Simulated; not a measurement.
# EuS (Fm-3m): the cell at rest, part 2 of 2

Task: relax EuS (Fm-3m) tightly.

DFT PBEsol+U, scalar-relativistic, plane waves, PAW.

So far. Step 5 (The orders compared): The start carried on is the ferromagnetic one. Step 6 (A coarse first look): The coarse mesh shows a gap of 0.57 eV and a pressure of -2.1 GPa.

The database entry behind the starting cell differs from later determinations by our own check (0.1 to 0.3 % short, probably kX units), so it need not match the best structure at ambient conditions.

### Step 7. Relaxation

Harmonic phonons are second derivatives at a point where the forces vanish, and they are wanted at zero stress, so atoms and cell are relaxed first.

input.yaml reads:

```yaml
crystal:
  lattice:
    - [0.0, 2.9785, 2.9785]
    - [2.9785, 0.0, 2.9785]
    - [2.9785, 2.9785, 0.0]
  atoms:
    - { symbol: Eu, position: [0.0, 0.0, 0.0], spin: 7.55 }
    - { symbol: S, position: [0.5, 0.5, 0.5] }
kpoints:
  mp_grid: { grid: [10, 10, 10] }
hamiltonian:
  xc: pbesol
  hubbard: { sites: [{ species: Eu, l: f, u_eff: 6.0 }] }
scf:
  occupations: { method: gaussian, width: 0.02 }
output:
  forces: true
  stress: true
  eigenvalues: true
  populations: true
magnetization:
  spin_polarized: true
relax:
  adjacent_minimum: "off"
  f_tol: 0.005
  max_steps: 80
  cell: { stress_tol: 0.05 }
```

Launch:

```console
dft run input.yaml --threads 4 --pin off --max-ram 14336MiB --backend cpu --events-out ev --progress --plain --runs-dir out
```

Numbers of over 12 decimals in the logs are rounded to 6 here.

The program printed:

```text
Warning: this run starts from the given moments with a Hubbard term on the open 4f shell of Eu (site 0, from 0). Moments do not say which orbitals of that shell are filled, and this run does not search for that, so it can stay in a state far above the lowest one. Run a single point of this input first, which does where it tells open_shell_order_search, and continue from it (checkpoint.read)
[...]
Crystal: 2 atoms, lattice volume = 52.847 Å³
Basis set: ecut = 420 eV, 1037 PW (Γ), exchange–correlation on 60×60×60 points (8 copies of the dense FFT grid, shifted against one another)
Bands: 20, of which v1, the nominal top of the filled ones, is band 12 counted from 1 (11 counted from 0)
Symmetry: 48 space group operations
[...]
k-points: 47 of 1000
[...]
Starting moments: Σ|m| = 7.55 μB on 1 of 2 sites
[...]
SCF iter   1: F=—  HF=-9551.624863 eV  |F-HF|=—  |Δ(HF+E_count)|=         —  Δρ=2.69e-1 (↑2.69e-1 ↓2.01e-1)  dr2=2.76e0  dr2_m=2.66e1  M=7.000 μB ∫|m|=7.300 μB  β_m=1.00  ethr=3.10e-3  ⟨swp⟩=6.0  Hψ=9604  notcnv=0
[...]
SCF iter  12: F=-9553.428615 eV  HF=-9553.428615 eV  |F-HF|=3.49e-9  |Δ(HF+E_count)|=   1.43e-7  Δρ=2.47e-6 (↑2.47e-6 ↓1.74e-6)  dr2=4.89e-10  dr2_m=1.84e-9  M=7.000 μB ∫|m|=7.142 μB  ethr=1.34e-10  ⟨swp⟩=5.4  Hψ=6663  notcnv=0
SCF 1 converged in 12 iterations: F = -9553.428615 eV  dr2 = 4.89e-10
[...]
relax step   1: F+E_penalty+E_count = -9553.42861470 eV  Δ(F+E_penalty+E_count) = +0.000e0 eV  max|allowed force component| = 5.999e-30 eV/Å  Δτ_max = 0.0000 Å  P = -2.119 GPa  Ω = 52.847 Å³  (12 SCF iters, dr2 threshold 1.00e-7 eV, accepted)
Crystal: 2 atoms, lattice volume = 49.822 Å³
Basis set: ecut = 420 eV, 941 PW (Γ), exchange–correlation on 60×60×60 points (8 copies of the dense FFT grid, shifted against one another)
[...]
Starting moments: Σ|m| = 7.55 μB on 1 of 2 sites; this step starts from the density that it was given
[...]
SCF iter   7: F=-9553.442402 eV  HF=-9553.442402 eV  |F-HF|=2.14e-9  |Δ(HF+E_count)|=   1.05e-7  Δρ=8.52e-6 (↑8.52e-6 ↓3.75e-6)  dr2=1.85e-8  dr2_m=1.43e-8  M=7.000 μB ∫|m|=7.145 μB  ethr=4.27e-10  ⟨swp⟩=5.0  Hψ=6371  notcnv=0
the search or the solves at the SCF's close seem to have found levels that the self-consistency loop had missed (the run counts 1). By its estimate they hold under 1e-12 electrons; where the run keeps them, the occupations were computed again with them
SCF 2 converged in 7 iterations: F = -9553.442402 eV  dr2 = 1.85e-8
[...]
relax step   2: F+E_penalty+E_count = -9553.44240191 eV  Δ(F+E_penalty+E_count) = -1.379e-2 eV  max|allowed force component| = 2.367e-30 eV/Å  Δτ_max = 0.0000 Å  P = +0.967 GPa  Ω = 49.822 Å³  energy of the carried Pulay correction = +1.419e-3 eV  (7 SCF iters, dr2 threshold 2.00e-7 eV, accepted)
Crystal: 2 atoms, lattice volume = 50.732 Å³
Basis set: ecut = 420 eV, 965 PW (Γ), exchange–correlation on 60×60×60 points (8 copies of the dense FFT grid, shifted against one another)
[...]
SCF iter   6: F=-9553.444484 eV  HF=-9553.444484 eV  |F-HF|=5.96e-9  |Δ(HF+E_count)|=   2.76e-7  Δρ=5.62e-6 (↑5.62e-6 ↓5.12e-6)  dr2=8.85e-9  dr2_m=1.15e-8  M=7.000 μB ∫|m|=7.144 μB  ethr=8.70e-10  ⟨swp⟩=6.5  Hψ=8591  notcnv=0
SCF 3 converged in 6 iterations: F = -9553.444484 eV  dr2 = 8.85e-9
relax step   3: F+E_penalty+E_count = -9553.44448362 eV  Δ(F+E_penalty+E_count) = -2.082e-3 eV  max|allowed force component| = 1.039e-29 eV/Å  Δτ_max = 0.0000 Å  P = -0.062 GPa  Ω = 50.732 Å³  energy of the carried Pulay correction = +9.777e-4 eV  (6 SCF iters, dr2 threshold 2.00e-7 eV, accepted)
[...]
relax step   4: F+E_penalty+E_count = -9553.44452155 eV  Δ(F+E_penalty+E_count) = -3.793e-5 eV  max|allowed force component| = 2.580e-30 eV/Å  Δτ_max = 0.0000 Å  P = -0.003 GPa  Ω = 50.676 Å³  energy of the carried Pulay correction = +1.004e-3 eV  (5 SCF iters, dr2 threshold 9.53e-9 eV, accepted)
[...]
SCF iter   6: F=-9553.443547 eV  HF=-9553.443547 eV  |F-HF|=9.09e-12  |Δ(HF+E_count)|=  3.24e-10  Δρ=2.20e-7 (↑2.12e-7 ↓2.20e-7)  dr2=1.34e-11  dr2_m=1.06e-11  M=7.000 μB ∫|m|=7.144 μB  ethr=1.00e-12  ⟨swp⟩=5.0  Hψ=8952  notcnv=0
SCF 5 converged in 6 iterations: F = -9553.443547 eV  dr2 = 1.34e-11
relax step   5: F+E_penalty+E_count = -9553.44354670 eV  Δ(F+E_penalty+E_count) = +9.749e-4 eV  max|allowed force component| = 2.235e-30 eV/Å  Δτ_max = 0.0000 Å  P = -0.009 GPa  Ω = 50.676 Å³  stress off target by 8.59e-3 GPa  SCF on the basis re-selected at this cell (its energy is not comparable with the rows above)  (6 SCF iters)
basis re-selected at this cell: Δ(F+E_penalty+E_count) = +9.749e-4 eV, ΔP = -0.006 GPa vs the last step (what re-selecting the basis moved, of the pressure what is left beyond the Pulay correction that the steps carried, after the strain that the cell walked since its last selection, with what the two solves' SCF thresholds leave and, on support functions, any second-order correction that the steps lacked; it is no m [...]
SCF converged after 6 iterations
Magnetization: 7.0000 μB (15.0000 up, 8.0000 down)
Absolute magnetization: 7.1441 μB (∫|ρ↑−ρ↓|, with the PAW one-centre terms)
[...]
Per-site moments (μB) at R_I (Å): [(6.843827, 1.211570), (-0.067882, 1.211570)]
Free energy (F): -9553.443547 eV
[...]
Internal energy: -9553.443547 eV  (E = F + TS)
E sigma→0 (E₀):  -9553.443547 eV
Fermi energy:    9.645115 eV
[...]
--- Stress (GPa, compression-positive) ---
       -0.008592      -0.000000      -0.000000
       -0.000000      -0.008592      -0.000000
       -0.000000      -0.000000      -0.008592
  P = ⅓ Tr σ = -0.0086 GPa (-0.086 kbar)
--- Band table (eV; the first three rows and the last of 94) ---
  k-point 0 ↑: bands = [... 8 lower, 8.1849, 8.4162, 8.4162, 8.4162, 9.4723, 9.4723, 9.4723, 11.7592, ... 4 higher]
  k-point 1 ↑: bands = [... 8 lower, 8.1933, 8.3975, 8.3975, 8.4167, 9.1570, 9.2610, 9.2610, 11.8837, ... 4 higher]
  k-point 2 ↑: bands = [... 8 lower, 8.2137, 8.3526, 8.3526, 8.4182, 8.7522, 8.8758, 8.8758, 12.0775, ... 4 higher]
  k-point 46 ↓: bands = [... 8 lower, 12.2700, 13.9923, 15.1901, 15.9911, 17.1033, 18.1161, 18.5981, 18.7160, ... 4 higher]
Occupation matrices written to <dir>
--- Relaxed structure (4 steps of the walk, 4 accepted, 1 SCFs on fresh bases) ---
  F+E_penalty+E_count = -9553.44354670 eV   max|allowed force component| = 2.235e-30 eV/Å   (the final SCF, on the basis selected at the relaxed cell)
  cell:  # Å, volume = 50.6761 Å³
    - [0, 2.937139, 2.937139]
    - [2.937139, 0, 2.937139]
    - [2.937139, 2.937139, 0]
  atoms:
    - { symbol: Eu, position: [0, 0, 0] }
    - { symbol: S, position: [0.5, 0.5, 0.5] }
--- Löwdin populations: 2 sites ---
  site symbol       q [e]    m [muB]
     0     Eu     16.7568     7.0876
     1      S      6.2128    -0.0953
  spilling = 0.001322 (of n_electrons = 23.000000)
```

Elapsed: 5.5 s, on 4 threads of Intel Xeon 6975P-C (Granite Rapids), shared host; peak memory 0.55 GiB.

Relaxation path:

| step | energy less that of the first step (eV) | largest force component (eV/Å) | pressure (GPa) | volume (Å³) |
| --- | --- | --- | --- | --- |
| 1 | 0.0000 | 0.0000 | -2.12 | 52.85 |
| 2 | -0.0138 | 0.0000 | 0.97 | 49.82 |
| 3 | -0.0159 | 0.0000 | -0.06 | 50.73 |
| 4 | -0.0159 | 0.0000 | 0.00 | 50.68 |
| 5* | -0.0149 | 0.0000 | -0.01 | 50.68 |

Relaxation steps marked * repeat the geometry before them on a plane-wave basis chosen anew for their cell, so energy and pressure can jump there.

The run keeps the 48 symmetry operations that it works with, so distortions that break them were not tested.

```
conventional cell, symmetrised  before  after  change
                         a (Å)   5.957  5.874  -1.4 %
                         b (Å)   5.957  5.874  -1.4 %
                         c (Å)   5.957  5.874  -1.4 %
              volume (Å³/atom)   26.42  25.34  -4.1 %
```

Final coordinates:

```cif
data_structure
_symmetry_space_group_name_H-M 'P 1'
_symmetry_Int_Tables_number 1
_cell_length_a 4.1537
_cell_length_b 4.1537
_cell_length_c 4.1537
_cell_angle_alpha 60.000
_cell_angle_beta 60.000
_cell_angle_gamma 60.000
_cell_volume 50.68
loop_
_atom_site_label
_atom_site_type_symbol
_atom_site_fract_x
_atom_site_fract_y
_atom_site_fract_z
_atom_site_occupancy
Eu1 Eu 0.00000 0.00000 0.00000 1
S2 S 0.50000 0.50000 0.50000 1
```

Numbers from this step:

```
absolute magnetization : 7.144 μB
site moments           : 6.844, -0.06788 μB
pressure               : -0.008592 GPa
gap on the k-mesh      : 0.3456 eV
volume per atom        : 25.34 Å³
gap by spin            : 0.3456, 2.176 eV
direct gap on mesh     : 0.7804 eV
```

In this step the volume went from 26.42 to 25.34 Å³/atom.

### Step 8. Tight relaxation

Phonons need a cell at rest on their own settings, so the relaxation is repeated with tight tolerances on forces and stress, using the mesh and the filling of the phonon run that follows.

input.yaml, the sections that differ from step 7:

```yaml
crystal:
  lattice:
    - [0.0, 2.9371390155, 2.9371390155]
    - [2.9371390155, 0.0, 2.9371390155]
    - [2.9371390155, 2.9371390155, 0.0]
  atoms:
    - { symbol: Eu, position: [0.0, 0.0, 0.0], spin: 7.53 }
    - { symbol: S, position: [0.5, 0.5, 0.5] }
kpoints:
  mp_grid: { grid: [12, 12, 12] }
relax:
  adjacent_minimum: "off"
  f_tol: 0.001
  max_steps: 60
  cell: { stress_tol: 0.01 }
# hamiltonian, scf, output, magnetization: as in step 7
```

The program printed:

```text
[...]
Crystal: 2 atoms, lattice volume = 50.676 Å³
Basis set: ecut = 420 eV, 965 PW (Γ), exchange–correlation on 60×60×60 points (8 copies of the dense FFT grid, shifted against one another)
Bands: 20, of which v1, the nominal top of the filled ones, is band 12 counted from 1 (11 counted from 0)
Symmetry: 48 space group operations
[...]
cell:  # Å, volume = 50.6605 Å³
    - [0, 2.936837, 2.936837]
    - [2.936837, 0, 2.936837]
    - [2.936837, 2.936837, 0]
  atoms:
    - { symbol: Eu, position: [0, 0, 0] }
    - { symbol: S, position: [0.5, 0.5, 0.5] }
--- Löwdin populations: 2 sites ---
  site symbol       q [e]    m [muB]
     0     Eu     16.7573     7.0877
     1      S      6.2123    -0.0954
  spilling = 0.001322 (of n_electrons = 23.000000)
[key lines of the parts left out:]
SCF converged after 4 iterations
Magnetization: 7.0000 μB (15.0000 up, 8.0000 down)
Free energy (F): -9553.443595 eV
Fermi energy:    9.648767 eV
P = ⅓ Tr σ = 0.0055 GPa (0.055 kbar)
```

Wall time 6 s (4 threads); peak memory 0.59 GiB.

Little changed from the start: no atom moved by 0.005 Å and no cell edge by 0.1 %.

This step gave:

- site moments: 6.844, -0.06796 μB
- pressure: 0.005545 GPa
- gap on the k-mesh: 0.3439 eV
- volume per atom: 25.33 Å³
- gap by spin: 0.3439, 2.175 eV
- direct gap on mesh: 0.7789 eV

The forces vanish by symmetry and the pressure is 0.006 GPa, within the tolerances set. The cell now holds 25.33 Å³/atom.

### Step 9. Results

| Quantity | Value |
| --- | --- |
| space group after relaxation (within 0.01 Å) | Fm-3m |
| lattice constant a | 5.874 Å |
| lattice constant b | 5.874 Å |
| lattice constant c | 5.874 Å |
| volume per atom | 25.3 Å³ |
| gap on the k-mesh | 0.344 eV |

What this shows: The forces vanish by symmetry and the pressure is 0.006 GPa, within the tolerances set. The cell now holds 25.33 Å³/atom. The relaxation keeps the symmetry of its start, so it says nothing on stability against lower symmetry. The magnetic state is the one that the run reached from its starting moments; a lower one was not ruled out. Spin-orbit coupling is left out, which can matter for the heavy elements here.

[Logs are printed without paths, hosts, clocks, repeated set-up lines and the standing remarks that a program may print on its own settings, such as how far it seeks lower states.]

[Hosts, paths, dates, database ids (printed as entryN), source tags and the programs' standing remarks are cut or masked in the printed files.]
